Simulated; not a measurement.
**Predicting a coupling of TiCo from a short series in isotropic strain**

How does one exchange coupling of TiCo follow strain? One row of the series is withheld as a test of the fit.

Method: PBEsol; plane-wave spin-polarised DFT, collinear, PAW, exchange couplings from one run's states; PAW set soft_1.

**1. Starting point**

It takes space group Pm-3m (No. 221, cubic). The conventional cell has a = 2.986 Å, b = 2.986 Å, c = 2.986 Å, α = 90.00°, β = 90.00°, γ = 90.00°. Ti has 8 Co at 2.59 Å nearest. Co has 8 Ti at 2.59 Å nearest. Farther neighbours are not listed.

**2. The reference run**

Contents of input.yaml:

```yaml
crystal:
  lattice:
    - [2.98611099, 0.0, 0.0]
    - [0.0, 2.98611099, 0.0]
    - [0.0, 0.0, 2.98611099]
  atoms:
    - { symbol: Ti, position: [0.0, 0.0, 0.0] }
    - { symbol: Co, position: [0.5, 0.5, 0.5], spin: 0.8 }
magnetization:
  spin_polarized: true
kpoints:
  mp_grid: { grid: [14, 14, 14] }
  band_path:
    path:
      - [0.0, 0.0, 0.0]
      - [0.0, 0.5, 0.0]
      - [0.5, 0.5, 0.0]
      - [0.0, 0.0, 0.0]
      - [0.5, 0.5, 0.5]
      - [0.0, 0.5, 0.0]
      - [0.5, 0.5, 0.5]
    npoints: 11
hamiltonian:
  xc: pbesol
  pseudopotentials: { kind: paw, paw: { folder: soft_1 }, xc_functional: pbe }
scf:
  occupations: { method: fermi_dirac, width: 0.1 }
  lower_state_search: "off"
output:
  write_bands: true
  eigenstates:
    nscf_kmesh: { grid: [14, 14, 14] }
    top_band: c30
    exchange_couplings: { magnetic: [{ species: Co }] }
checkpoint:
  read: ground.run
```

The run is started by

```bash
> dft run input.yaml --threads 4 --pin off --max-ram 8192MiB --backend cpu --events-out ev --progress --plain --runs-dir out
```

Numbers of over 12 decimals in the logs are rounded to 6 here.

Output:

```text
[...]
--- Band table (eV; the first three rows and the last of 240) ---
  k-point 0 ↑: bands = [... 11 lower, 14.6571, 14.6571, 14.6571, 16.9859, 16.9859, 19.1541, 19.1541, 19.1541]
  k-point 1 ↑: bands = [... 11 lower, 14.6494, 14.6494, 14.6738, 16.9397, 17.0044, 19.0128, 19.0128, 19.1333]
  k-point 2 ↑: bands = [... 11 lower, 14.6292, 14.6292, 14.7216, 16.8046, 17.0450, 18.6545, 18.6545, 19.0743]
  k-point 119 ↓: bands = [... 11 lower, 14.3194, 14.3194, 14.3194, 16.3357, 16.3357, 19.5918, 19.5918, 23.5054]
[key lines of the parts left out:]
SCF converged after 3 iterations
Magnetization: 0.6937 μB (14.8469 up, 14.1531 down)
Free energy (F): -7567.723700 eV
Fermi energy:    16.417089 eV
```

Run time: 2.2 min. Hardware: 4 threads of Arm Neoverse V1, shared host; peak memory 1.3 GiB.

The state is ferromagnetic, the couplings are taken by the formula for constrained moments, and E = −Σ J_ij e_i·e_j over ordered pairs of unit vectors. The series follows the Co–Co pairs at 2.99 Å that are the strongest in this run. The other runs scale the cell and the atoms with it by 1 + ε, without relaxing, and converge the same order anew.

**3. The series**

| strain ε (%) | J (meV) | mean-field temperature (K) | largest moment (μB) | cheapest rotation on the mesh | gap |
| --- | --- | --- | --- | --- | --- |
| -2 | 1.035 | 77.2 | 0.56 | negative | none |
| -1 | 1.628 | 109 | 0.67 | negative | none |
| 0 | 2.33 | 144 | 0.78 | not negative | none |
| +1 | 3.079 | 182 | 0.87 | not negative | none |
| +2 | ? | ? | ? | ? | ? |
| +4 | 4.858 | 280 | 1.08 | not negative | none |

Not in the table, since the run failed, left the order or spin state, lacked empty bands or strained the cell another way: isotropic strain -4 % (J = 0.0439 meV, largest moment 0.131 μB). The cheapest rotation is the lowest energy of a small turn of the moments; a negative one marks a state that is not the lowest by its couplings. Wanted: J at strain ε = +2 %.

**4. The fit**

J is a net of several terms, and no law is assured; as a first guess try a power of the distance, |J| ∝ d^(−n), a straight line of ln|J| against ln(1 + ε): ln|J| = a + b ln(1 + ε), with n = −b.

| x = ln(1 + ε) | y = ln\|J\| | x − x̄ | y − ȳ | fit |
| --- | --- | --- | --- | --- |
| -0.02020 | 0.03440 | -0.0240 | -0.780 | 0.2113 |
| -0.01005 | 0.4874 | -0.0138 | -0.327 | 0.4667 |
| 0 | 0.8459 | -0.00378 | 0.0313 | 0.7194 |
| 0.009950 | 1.125 | 0.00617 | 0.310 | 0.9697 |
| 0.03922 | 1.581 | 0.0354 | 0.766 | 1.706 |

With x̄ = 0.003784 and ȳ = 0.8146, least squares gives b = Σ(x − x̄)(y − ȳ)/Σ(x − x̄)² = 25.15 and a = ȳ − b x̄ = 0.7194. At x = 0.01980 the line gives y = 1.217, so J = 3.38 meV.

**5. Outcome**

| Item | Value |
| --- | --- |
| J predicted by the fit | 3.38 meV |
| J of the withheld run | 3.78 meV |
| mean-field temperature of the withheld run | 219 K |
| largest moment of the withheld run | 0.948 μB |
| its cheapest rotation and gap | not negative, none |

What this shows: The fit predicts 3.38 meV, and the withheld run gave 3.78 meV: a miss of 11 %. The line holds the rows used within 20 % of J, so the simple law is only rough over this range. No exponent is read from so poor a fit. In 5 of the 6 runs the program gave no Tyablikov temperature (state not lowest, unstable interpolation and mean unsettled). Where the cheapest rotation is negative the state is not the lowest by its own couplings, or nearly so, and the mean-field temperature can be that of another order; the fit is made on J alone.

**Limits.** Computed site moments are counted inside spheres whose size follows the cell. Atoms were strained with the cell and not relaxed. Temperatures are mean-field values for classical spins, which lie above the model's own transition. Against total energies, these couplings put the other orders at 17 meV («antiferro q=(0,0,1/2) +−», self-consistent 13), 26 meV («antiferro q=(1/2,1/2,1/2) +−», self-consistent 14) and 22 meV («antiferro q=(0,1/2,1/2) +−», self-consistent 14) a magnetic atom above «ferro +» (free energies at a smearing of 0.1 eV; pairs out to 11.2 Å, the last 1 Å of which moves the sums by up to 0.64 meV; q in fractions of the reciprocal vectors of the smallest cell). The cell is a computed entry of a database, at its computed volume; whether it is the phase that this substance takes at low temperature was not checked, so the results belong to this structure alone. The program's own search for lower states was off in the run that this rests on.

[Logs and program files are shortened in this print: banners, set-up blocks, solver, clock and traceback lines can be left out without a mark of their own.]

[Logs are printed without paths, hosts, clocks, repeated set-up lines and the standing remarks that a program may print on its own settings, such as how far it seeks lower states.]

[Hosts, paths, dates, database ids (printed as entryN), source tags and the programs' standing remarks are cut or masked in the printed files.]

[Where a cell is said to come from a database of computed structures, the database is the Materials Project.]
